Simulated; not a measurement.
# Phonons of SnSb (Pm-3m) against volume

Aim: how the phonons of SnSb (Pm-3m) shift with volume, and the thermal expansion that follows.

Main program and level: unnamed code; DFT PBEsol, scalar-relativistic, plane waves, PAW; PAW set soft_1.

## (1) The structure

Symmetry: Pm-3m, No. 221, cubic system. Conventional cell: a = 3.740 Å, b = 3.740 Å, c = 3.740 Å, α = 90.00°, β = 90.00°, γ = 90.00°. Nearest to Sn lie 8 Sb at 3.24 Å. Sb has 8 Sn at 3.24 Å nearest. Farther neighbours are not listed.

## (2) Phonons on a q mesh

The cell comes from relaxations at this level that are not shown. Stability and thermal properties need the whole zone. Linear response on a 4×4×4 q mesh gives force constants as far as a supercell of that size would.

The input, input.yaml:

```yaml
crystal:
  lattice:
    - [3.7404603322, 0.0, 0.0]
    - [0.0, 3.7404603322, 0.0]
    - [0.0, 0.0, 3.7404603322]
  atoms:
    - { symbol: Sn, position: [0.5, 0.5, 0.5] }
    - { symbol: Sb, position: [0.0, 0.0, 0.0] }
kpoints:
  mp_grid: { grid: [12, 12, 12] }
hamiltonian:
  xc: pbesol
  pseudopotentials: { kind: paw, paw: { folder: soft_1 }, xc_functional: pbe }
scf:
  occupations: { method: methfessel_paxton, width: 0.2 }
output:
  eigenvalues: true
phonons:
  method: dfpt
  qmesh: [4, 4, 4]
  temperatures: { t_max: 1000, t_step: 50 }
  qpath:
    path:
      - [[0.0, 0.0, 0.0], [0.0, 0.5, 0.0], [0.5, 0.5, 0.0], [0.0, 0.0, 0.0], [0.5, 0.5, 0.5], [0.0, 0.5, 0.0]]
      - [[0.5, 0.5, 0.5], [0.5, 0.5, 0.0]]
    npoints: 10
```

Launch:

```console
> dft run input.yaml --threads 4 --pin off --max-ram 10240MiB --backend cpu --events-out ev --progress --plain --runs-dir out
```

Numbers of over 12 decimals in the logs are rounded to 6 here.

What it wrote:

```text
Engine: dft, aarch64-unknown-linux-gnu
Pseudopotentials: kind: paw
Pseudopotential: Sn, paw, valence charge 14, recommended cutoff 420 eV (normal), soft_1/Sn.paw
Pseudopotential: Sb, paw, valence charge 15, recommended cutoff 420 eV (normal), soft_1/Sb.paw
Functional definition: PBEsol
  exchange = pbesol_x
  correlation = pbesol_c
Crystal: 2 atoms, lattice volume = 52.333 Å³
Basis set: ecut = 420 eV, 1021 PW (Γ), exchange–correlation on 54×54×54 points (8 copies of the dense FFT grid, shifted against one another)
Bands: 19, of which v1, the nominal top of the filled ones, is band 15 counted from 1 (14 counted from 0)
Symmetry: 48 space group operations
k-points: 84 of 1728
Non-local potential: Sn, projectors of the file, l = 0: 2, l = 1: 2, l = 2: 2, l = 3: 1
Non-local potential: Sb, projectors of the file, l = 0: 2, l = 1: 2, l = 2: 2, l = 3: 1
PAW form: soft (Blöchl's): semilocal exchange-correlation on the pseudo side does not see the compensation charge
PAW frozen core: Sn, regenerated for the run's functional, and the local potential with it (the file was generated under x = pbe(κ = 0.804, μ = 0.219515), c = pbe(β = 0.066725))
PAW frozen core: Sb, regenerated for the run's functional, and the local potential with it (the file was generated under x = pbe(κ = 0.804, μ = 0.219515), c = pbe(β = 0.066725))
PAW one-centre angular grid: Sn, 590 points (default); XC on 64 Gauss nodes
PAW one-centre angular grid: Sb, 590 points (default); XC on 64 Gauss nodes
Initial density: superposition of atomic densities (chi_scale 0.1, normalization cell, long waves kept (reshape's long-wave potential 0.00 eV rms))
Initial wavefunctions: pseudopotential atomic-orbital guess
Functional: x = pbesol(κ = 0.804, μ = 0.123457), c = pbesol(β = 0.046)
SCF iter   1: F=—  HF=-12357.890672 eV  |F-HF|=—  |Δ(HF+E_count)|=         —  Δρ=1.06e-2  dr2=7.47e-2  ethr=3.10e-3  ⟨swp⟩=6.0  Hψ=8063  notcnv=0
preconditioner: auto → Kerker (q_TF=auto, 2.473 Å⁻¹)  [metal: Δε(μ)=0.005 eV  Ē_g=17.504 eV  σ=0.200 eV  W_gap=0.02  n_scr=18 (ndim 8)  ℏωp=22.4 eV  f_vac=0.000  D(μ)=1.21/eV (n_scr^D=6)]
SCF iter   2: F=—  HF=-12357.871077 eV  |F-HF|=—  |Δ(HF+E_count)|=   1.96e-2  S|Δr|=    0.00e0  Δρ=6.74e-3  dr2=2.94e-2  ethr=2.58e-4  ⟨swp⟩=1.0  Hψ=2269  notcnv=0
SCF iter   3: F=—  HF=-12357.861723 eV  |F-HF|=—  |Δ(HF+E_count)|=   9.35e-3  S|Δr|=    0.00e0  Δρ=1.12e-3  dr2=6.12e-4  ethr=1.01e-4  ⟨swp⟩=3.0  Hψ=2854  notcnv=0
SCF iter   4: F=—  HF=-12357.861528 eV  |F-HF|=—  |Δ(HF+E_count)|=   1.94e-4  S|Δr|=    0.00e0  Δρ=3.15e-4  dr2=7.84e-5  ethr=2.11e-6  ⟨swp⟩=2.1  Hψ=2063  notcnv=0
SCF iter   5: F=—  HF=-12357.861497 eV  |F-HF|=—  |Δ(HF+E_count)|=   3.12e-5  S|Δr|=    0.00e0  Δρ=9.86e-5  dr2=1.05e-5  ethr=2.70e-7  ⟨swp⟩=2.0  Hψ=2382  notcnv=0
SCF iter   6: F=—  HF=-12357.861491 eV  |F-HF|=—  |Δ(HF+E_count)|=   6.45e-6  S|Δr|=    0.00e0  Δρ=2.03e-5  dr2=1.48e-7  ethr=3.61e-8  ⟨swp⟩=2.2  Hψ=2062  notcnv=0
SCF iter   7: F=—  HF=-12357.861495 eV  |F-HF|=—  |Δ(HF+E_count)|=   4.15e-6  S|Δr|=    0.00e0  Δρ=5.83e-6  dr2=1.75e-8  ethr=5.10e-10  ⟨swp⟩=2.0  Hψ=2822  notcnv=0  defer=1
SCF iter   8: F=—  HF=-12357.861495 eV  |F-HF|=—  |Δ(HF+E_count)|=   6.02e-9  S|Δr|=    0.00e0  Δρ=9.65e-7  dr2=4.79e-10  ethr=6.05e-11  ⟨swp⟩=2.0  Hψ=2776  notcnv=0  defer=1
SCF iter   9: F=-12357.861495 eV  HF=-12357.861495 eV  |F-HF|=1.82e-12  |Δ(HF+E_count)|=  3.09e-11  S|Δr|=    0.00e0  Δρ=1.38e-7  dr2=8.95e-12  ethr=1.00e-12  ⟨swp⟩=6.1  Hψ=8983  notcnv=0
SCF 1 converged in 9 iterations: F = -12357.861495 eV  dr2 = 8.95e-12
  greatest PAW one-centre occupation: 0.996 electrons in one spin orbital (limit 2), on the Sb atom at site 1 (counted from 0), in its partial waves of l = 2
phonons: the bands overlap, so this run is a metal and interpolates without the dipole-dipole term. If the crystal is really an insulator or semiconductor, its LO-TO splitting is missing
NSCF: frozen V_eff on 84 k-points
WARN: eigensolver did not converge in 12 slots of this pass, the one above among them; of largest residual over every band (k=82): 1 band(s) unlocked (lowest unlocked band 18, counted from 0; max residual 1.12e-3 eV among the unlocked bands, 1.12e-3 eV over every band); of lowest unlocked band (k=53): band 18
NSCF: frozen V_eff on 196 k-points
DFPT response loops at q = (0, 0, 0) (fractional): preconditioner auto → Kerker (q_TF=auto, 2.473 Å⁻¹) (partly filled bands, converged f_vac=0.000); β = 1.00, the filter's whole step (`scf.mixing.beta` (0.50) is not read by the response loops under this deck's `scf.mixing.preconditioner`; to damp them name `kerker` or `kerker_dos`, under which they read `scf.mixing.beta`, and type it under 1.00, their step now; both keys bind the ground state too); Broyden in place of MSR1
NSCF: frozen V_eff on 1176 k-points
DFPT response loops at q = (0, 0, 0.25) (fractional): mixed as the last ones told, above
NSCF: frozen V_eff on 686 k-points
DFPT response loops at q = (0, 0, -0.5) (fractional): mixed as the last ones told, above
NSCF: frozen V_eff on 2016 k-points
DFPT response loops at q = (0, 0.25, 0.25) (fractional): mixed as the last ones told, above
NSCF: frozen V_eff on 1176 k-points
DFPT response loops at q = (0, 0.25, -0.5) (fractional): mixed as the last ones told, above
NSCF: frozen V_eff on 686 k-points
DFPT response loops at q = (0, -0.5, -0.5) (fractional): mixed as the last ones told, above
NSCF: frozen V_eff on 1872 k-points
DFPT response loops at q = (0.25, 0.25, 0.25) (fractional): mixed as the last ones told, above
NSCF: frozen V_eff on 2016 k-points
DFPT response loops at q = (0.25, 0.25, -0.5) (fractional): mixed as the last ones told, above
NSCF: frozen V_eff on 1176 k-points
DFPT response loops at q = (0.25, -0.5, -0.5) (fractional): mixed as the last ones told, above
NSCF: frozen V_eff on 392 k-points
DFPT response loops at q = (-0.5, -0.5, -0.5) (fractional): mixed as the last ones told, above
SCF converged after 9 iterations
Stability not checked: this state was not tested for a lower state beside it, because cold or Methfessel-Paxton smearing, or corrected tetrahedra, fill the levels in a way that the test cannot read (fill_not_monotonic; see scf.lower_state_search)
Free energy (F): -12357.861495 eV
Harris-Foulkes:  -12357.861495 eV  (|F-HF|=1.82e-12)
Internal energy: -12357.860586 eV  (E = F + TS)
E sigma→0 (E₀):  -12357.861268 eV
Entropy (-TS):   -0.000909 eV (-0.454 meV/atom)
Fermi energy:    11.743631 eV
--- Per-component energies (eV) ---
  E_band       = -209.253149
  E_kinetic    = 330.738803
  E_local      = -2359.882723  (includes V_loc(G=0)·N_el)
  E_nonlocal   = 537.804518
  E_hartree    = 1066.163797
  E_xc         = -223.853475
  E_vxc        = -172.282545  (∫ρ·V_xc dr)
  E_paw        = -8761.897244  (= ΣΔE_a)
  E_vpaw       = -677.959207  (= ΣTr[D̂ρ^β])
  E_aug_tail   = 0.000434  (compensation charges beyond the density's cutoff)
  E_ewald      = -2947.551390
  E_core_change = 0.616695  (= ΣΔE_core)
  E_smearing   = -0.000909  (= −TS)
  E_closure    = -0.000000  (closes the sum)
  Σ components = -12357.861495   (vs F -12357.861495, Δ=0.00e0)
--- Band table (eV; the first three rows and the last of 84) ---
  k-point 0: bands = [... 11 lower, 7.9455, 10.3788, 10.3788, 10.3788, 15.1106, 15.1106, 18.8198, 18.8198]
  k-point 1: bands = [... 11 lower, 7.5495, 10.4511, 10.4618, 10.4618, 15.1729, 15.6336, 18.3843, 18.5084]
  k-point 2: bands = [... 11 lower, 6.6134, 10.6622, 10.7088, 10.7088, 15.3602, 16.8423, 17.4981, 17.6952]
  k-point 83: bands = [... 11 lower, 6.5937, 9.1060, 9.1060, 9.1060, 9.9626, 9.9626, 9.9626, 28.3884]
--- Phonons (Γ-DFPT): 2 representative perturbations + reference (Σ response iterations 6) ---
  ASR residual: 5.728e-5 → 0.000e0 eV/Å²; symmetrization residual: 3.145e-6 eV/Å²
  ASR residual per site (eV/Å²): 5.73e-5 4.77e-5
  Γ frequencies (cm⁻¹): 0.00 0.00 0.00 80.02 80.02 80.02
--- Phonons (arbitrary-q DFPT): 10 irreducible q on the 4×4×4 mesh ---
  q = [0.0000, 0.0000, 0.0000] (star 1, of the zone-centre solve; hermiticity 4.44e-6, symmetrization 1.86e-11): -0.00 0.00 0.00 80.02 80.02 80.02
  q = [0.0000, 0.0000, 0.2500] (star 6, 4 solved perturbations in 1848 linear systems a pass and spin channel, the states on 588 of 1728 k-point pairs; hermiticity 5.32e-6, symmetrization 7.05e-12): 38.43 38.43 53.17 66.75 67.96 67.96
  q = [0.0000, 0.0000, -0.5000] (star 3, 4 solved perturbations in 1078 linear systems a pass and spin channel, the states on 343 of 1728 k-point pairs; hermiticity 1.12e-13, symmetrization 2.67e-12): 50.84 50.84 63.95 63.95 91.40 94.68
  q = [0.0000, 0.2500, 0.2500] (star 12, 4 solved perturbations in 3108 linear systems a pass and spin channel, the states on 1008 of 1728 k-point pairs; hermiticity 9.37e-6, symmetrization 2.56e-12): 24.95 45.24 57.09 57.65 83.71 88.99
  q = [0.0000, 0.2500, -0.5000] (star 12, 6 solved perturbations on 588 of 1728 k-point pairs; hermiticity 3.25e-5, symmetrization 3.42e-13): 17.46 37.91 46.97 49.93 86.15 90.42
  q = [0.0000, -0.5000, -0.5000] (star 3, 4 solved perturbations in 1078 linear systems a pass and spin channel, the states on 343 of 1728 k-point pairs; hermiticity 5.13e-6, symmetrization 2.32e-12): -52.26 25.14 28.90 28.90 90.50 90.50
  q = [0.2500, 0.2500, 0.2500] (star 8, 2 solved perturbations on 936 of 1728 k-point pairs; hermiticity 1.76e-5, symmetrization 1.02e-11): 21.92 49.31 49.31 81.84 81.84 83.72
  q = [0.2500, 0.2500, -0.5000] (star 12, 4 solved perturbations in 3108 linear systems a pass and spin channel, the states on 1008 of 1728 k-point pairs; hermiticity 1.90e-5, symmetrization 1.04e-11): -25.98 36.82 76.69 78.20 83.40 85.98
  q = [0.2500, -0.5000, -0.5000] (star 6, 4 solved perturbations in 1848 linear systems a pass and spin channel, the states on 588 of 1728 k-point pairs; hermiticity 7.08e-6, symmetrization 4.55e-12): 54.42 54.42 55.85 66.96 97.92 97.92
  q = [-0.5000, -0.5000, -0.5000] (star 1, 2 solved perturbations on 196 of 1728 k-point pairs; hermiticity 1.06e-13, symmetrization 9.89e-12): 89.23 89.23 89.23 94.16 94.16 94.16
  sum rule: each row above includes the acoustic sum rule's correction from the zone centre's row sums; it moved no ω² by more than (0.36 cm⁻¹)²
  mesh force constants: q→R imaginary residual 2.96e-18; ASR residual 5.728e-5 → 0.000e0 eV/Å²; symmetrization residual 6.661e-16 eV/Å²
  interpolated dispersion: 62 rows × 6 modes
  density of states and harmonic sums: on the 20×20×20 q-mesh, interpolated from the force constants of a 4×4×4 supercell (no non-analytic term)
  largest difference from the sums on the solved wave vectors: F 1.96e-2 eV, S 2.67e-5 and C_V 7.09e-6 eV/K
  zero-point energy: 0.022061 eV/cell   skipped modes (ω ≤ 0): 103, of them read as no rigid motion or as one in doubt: 100 (3.631e-1 modes/cell left out, lowest -52.26 cm⁻¹)   left out of the sums: 6.06e-2 of the cell's modes: C_V's classical limit lies that fraction below 3 k_B per atom; for a crystal, a wire or a layer, F and S can be off by more, and a phonons.interpolated_qmesh denser along its periods is the remedy for the sampling
```

The job ended after 7.2 min (4 threads of Arm Neoverse V1, shared host; peak memory 2.5 GiB; 28 min of CPU time).

This step gave:

| Quantity | Value |
| --- | --- |
| volume per atom | 26.17 Å³ |
| gap on the k-mesh | 0 eV |
| sum-rule residual before enforcement | 5.73e-5 eV/Å² |
| lowest frequency on the path | -52.26 cm⁻¹ |
| point group | m-3m |
| highest frequency on the path or at a solved wavevector | 99.3 cm⁻¹ |
| highest optical mode at the zone centre (no LO-TO term) | 80.02 cm⁻¹ |
| lowest optical zone-centre mode | 80.02 cm⁻¹ |
| lowest mode on the q mesh (acoustic modes at Γ apart) | -52.26 cm⁻¹ |

Frequencies (cm⁻¹) solved at each irreducible wavevector; negative means imaginary. Frequencies by wavevector, by row:

| q in reciprocal lattice units | star | mode 1 | mode 2 | mode 3 | mode 4 | mode 5 | mode 6 |
| --- | --- | --- | --- | --- | --- | --- | --- |
| 0 0 0 | 1 | 0 | 0 | 0 | 80 | 80 | 80 |
| 0 0 0.25 | 6 | 38.4 | 38.4 | 53.2 | 66.8 | 68 | 68 |
| 0 0 -0.5 | 3 | 50.8 | 50.8 | 64 | 64 | 91.4 | 94.7 |
| 0 0.25 0.25 | 12 | 24.9 | 45.2 | 57.1 | 57.6 | 83.7 | 89 |
| 0 0.25 -0.5 | 12 | 17.5 | 37.9 | 47 | 49.9 | 86.2 | 90.4 |
| 0 -0.5 -0.5 | 3 | -52.3 | 25.1 | 28.9 | 28.9 | 90.5 | 90.5 |
| 0.25 0.25 0.25 | 8 | 21.9 | 49.3 | 49.3 | 81.8 | 81.8 | 83.7 |
| 0.25 0.25 -0.5 | 12 | -26 | 36.8 | 76.7 | 78.2 | 83.4 | 86 |
| 0.25 -0.5 -0.5 | 6 | 54.4 | 54.4 | 55.9 | 67 | 97.9 | 97.9 |
| -0.5 -0.5 -0.5 | 1 | 89.2 | 89.2 | 89.2 | 94.2 | 94.2 | 94.2 |

Symmetry leaves 10 wavevectors to solve. The lowest mode among them, the acoustic zeros apart, lies at q = (0, -0.5, -0.5) and is imaginary, 52.3i cm⁻¹, so the energy falls along it.

## (3) Relaxing at another volume, volume ratio 0.97

The volume is scaled by 0.97 and held; symmetry leaves nothing to relax, so this is a single point. The modes can then be followed against volume.

input.yaml, the sections that differ from step 2:

```yaml
crystal:
  lattice:
    - [3.7026753212, 0.0, 0.0]
    - [0.0, 3.7026753212, 0.0]
    - [0.0, 0.0, 3.7026753212]
  atoms:
    - { symbol: Sn, position: [0.5, 0.5, 0.5] }
    - { symbol: Sb, position: [0.0, 0.0, 0.0] }
output:
  forces: true
  stress: true
  eigenvalues: true
# kpoints, hamiltonian, scf: as in step 2
# phonons: removed
```

What it wrote:

```text
[...]
Crystal: 2 atoms, lattice volume = 50.763 Å³
Basis set: ecut = 420 eV, 1021 PW (Γ), exchange–correlation on 50×50×50 points (8 copies of the dense FFT grid, shifted against one another)
Bands: 19, of which v1, the nominal top of the filled ones, is band 15 counted from 1 (14 counted from 0)
Symmetry: 48 space group operations
[...]
k-points: 84 of 1728
[...]
--- Band table (eV; the first three rows and the last of 84) ---
  k-point 0: bands = [... 11 lower, 8.6051, 10.8224, 10.8224, 10.8224, 15.5717, 15.5717, 19.5876, 19.5876]
  k-point 1: bands = [... 11 lower, 8.1525, 10.9083, 10.9083, 10.9360, 15.6347, 16.1136, 19.1378, 19.2554]
  k-point 2: bands = [... 11 lower, 7.1307, 11.1637, 11.1637, 11.1994, 15.8238, 17.4022, 18.1855, 18.3939]
  k-point 83: bands = [... 11 lower, 7.1315, 9.5057, 9.5057, 9.5057, 10.3636, 10.3636, 10.3636, 29.2839]
[key lines of the parts left out:]
SCF converged after 7 iterations
Free energy (F): -12357.851833 eV
Fermi energy:    12.238227 eV
P = ⅓ Tr σ = 2.0157 GPa (20.157 kbar)
```

It took 1.4 s on 4 threads; peak memory 0.37 GiB; 4.7 s of CPU time.

Numbers from this step:

| Item | Value |
| --- | --- |
| pressure | 2.016 GPa |
| volume per atom | 25.38 Å³ |

The run ends at a pressure of 2.02 GPa.

## (4) Phonons at the other volume, volume ratio 0.97

The phonons are repeated at this volume on the same k and q meshes.

input.yaml: that of step 3 with these lines changed.

```diff
@@ -16,4 +16,11 @@
 output:
-  forces: true
-  stress: true
   eigenvalues: true
+phonons:
+  method: dfpt
+  qmesh: [4, 4, 4]
+  temperatures: { t_max: 1000, t_step: 50 }
+  qpath:
+    path:
+      - [[0.0, 0.0, 0.0], [0.0, 0.5, 0.0], [0.5, 0.5, 0.0], [0.0, 0.0, 0.0], [0.5, 0.5, 0.5], [0.0, 0.5, 0.0]]
+      - [[0.5, 0.5, 0.5], [0.5, 0.5, 0.0]]
+    npoints: 10
```

What it wrote:

```text
[...]
Crystal: 2 atoms, lattice volume = 50.763 Å³
Basis set: ecut = 420 eV, 1021 PW (Γ), exchange–correlation on 50×50×50 points (8 copies of the dense FFT grid, shifted against one another)
Bands: 19, of which v1, the nominal top of the filled ones, is band 15 counted from 1 (14 counted from 0)
Symmetry: 48 space group operations
k-points: 84 of 1728
[...]
SCF iter   1: F=—  HF=-12357.880686 eV  |F-HF|=—  |Δ(HF+E_count)|=         —  Δρ=1.09e-2  dr2=7.53e-2  ethr=3.10e-3  ⟨swp⟩=5.9  Hψ=8061  notcnv=0
[...]
SCF iter   9: F=-12357.851833 eV  HF=-12357.851833 eV  |F-HF|=0.00e0  |Δ(HF+E_count)|=  3.27e-11  S|Δr|=    0.00e0  Δρ=1.20e-7  dr2=6.30e-12  ethr=1.00e-12  ⟨swp⟩=6.4  Hψ=8650  notcnv=0
SCF 1 converged in 9 iterations: F = -12357.851833 eV  dr2 = 6.30e-12
[...]
NSCF: frozen V_eff on 84 k-points
[...]
SCF converged after 9 iterations
[...]
Free energy (F): -12357.851833 eV
[...]
Internal energy: -12357.849792 eV  (E = F + TS)
E sigma→0 (E₀):  -12357.851323 eV
Entropy (-TS):   -0.002041 eV (-1.021 meV/atom)
Fermi energy:    12.238201 eV
[...]
--- Band table (eV; the first three rows and the last of 84) ---
  k-point 0: bands = [... 11 lower, 8.6050, 10.8224, 10.8224, 10.8224, 15.5717, 15.5717, 19.5876, 19.5876]
  k-point 1: bands = [... 11 lower, 8.1524, 10.9082, 10.9082, 10.9359, 15.6347, 16.1135, 19.1378, 19.2554]
  k-point 2: bands = [... 11 lower, 7.1307, 11.1637, 11.1637, 11.1993, 15.8238, 17.4022, 18.1855, 18.3938]
  k-point 83: bands = [... 11 lower, 7.1315, 9.5057, 9.5057, 9.5057, 10.3636, 10.3636, 10.3636, 29.2839]
[...]
ASR residual: 6.612e-5 → 0.000e0 eV/Å²; symmetrization residual: 1.212e-6 eV/Å²
  ASR residual per site (eV/Å²): 6.61e-5 4.53e-5
  Γ frequencies (cm⁻¹): 0.00 0.00 0.00 89.71 89.71 89.71
--- Phonons (arbitrary-q DFPT): 10 irreducible q on the 4×4×4 mesh ---
[...]
interpolated dispersion: 62 rows × 6 modes
[...]
```

Run time: 7.2 min. Hardware: 4 threads; peak memory 2.4 GiB.

Numbers from this step:

```
sum-rule residual before enforcement                    : 6.61e-5 eV/Å²
lowest frequency on the path                            : -45.67 cm⁻¹
highest frequency on the path or at a solved wavevector : 107.9 cm⁻¹
highest optical mode at the zone centre (no LO-TO term) : 89.71 cm⁻¹
lowest optical zone-centre mode                         : 89.71 cm⁻¹
lowest mode on the q mesh (acoustic modes at Γ apart)   : -45.67 cm⁻¹
```

Frequencies (cm⁻¹) solved at each irreducible wavevector; negative means imaginary. Frequencies by wavevector, by row:

| q in reciprocal lattice units | star | mode 1 | mode 2 | mode 3 | mode 4 | mode 5 | mode 6 |
| --- | --- | --- | --- | --- | --- | --- | --- |
| 0 0 0 | 1 | 0 | 0 | 0 | 89.7 | 89.7 | 89.7 |
| 0 0 0.25 | 6 | 40.9 | 40.9 | 58.7 | 77 | 77.2 | 77.2 |
| 0 0 -0.5 | 3 | 56.1 | 56.1 | 69.3 | 69.3 | 97.6 | 100.5 |
| 0 0.25 0.25 | 12 | 27 | 48.7 | 62.3 | 64.9 | 93.6 | 95.5 |
| 0 0.25 -0.5 | 12 | 26.7 | 42 | 49.7 | 55.6 | 95.9 | 99.7 |
| 0 -0.5 -0.5 | 3 | -45.7 | 31.1 | 31.1 | 35 | 102.9 | 102.9 |
| 0.25 0.25 0.25 | 8 | 28.2 | 52.2 | 52.2 | 90.4 | 90.4 | 91.7 |
| 0.25 0.25 -0.5 | 12 | -14.4 | 40.8 | 83.1 | 84.1 | 93.5 | 94.3 |
| 0.25 -0.5 -0.5 | 6 | 57.6 | 57.6 | 62.4 | 73.1 | 107.5 | 107.5 |
| -0.5 -0.5 -0.5 | 1 | 95.7 | 95.7 | 95.7 | 100.8 | 100.8 | 100.8 |

The highest optical mode at the zone centre (no LO-TO term) is 89.7 cm⁻¹, +9.7 cm⁻¹ against the base run.

(Part 1 of 2 ends here.)

[Logs are printed without paths, hosts, clocks, repeated set-up lines and the standing remarks that a program may print on its own settings, such as how far it seeks lower states.]

[Hosts, paths, dates, database ids (printed as entryN), source tags and the programs' standing remarks are cut or masked in the printed files.]
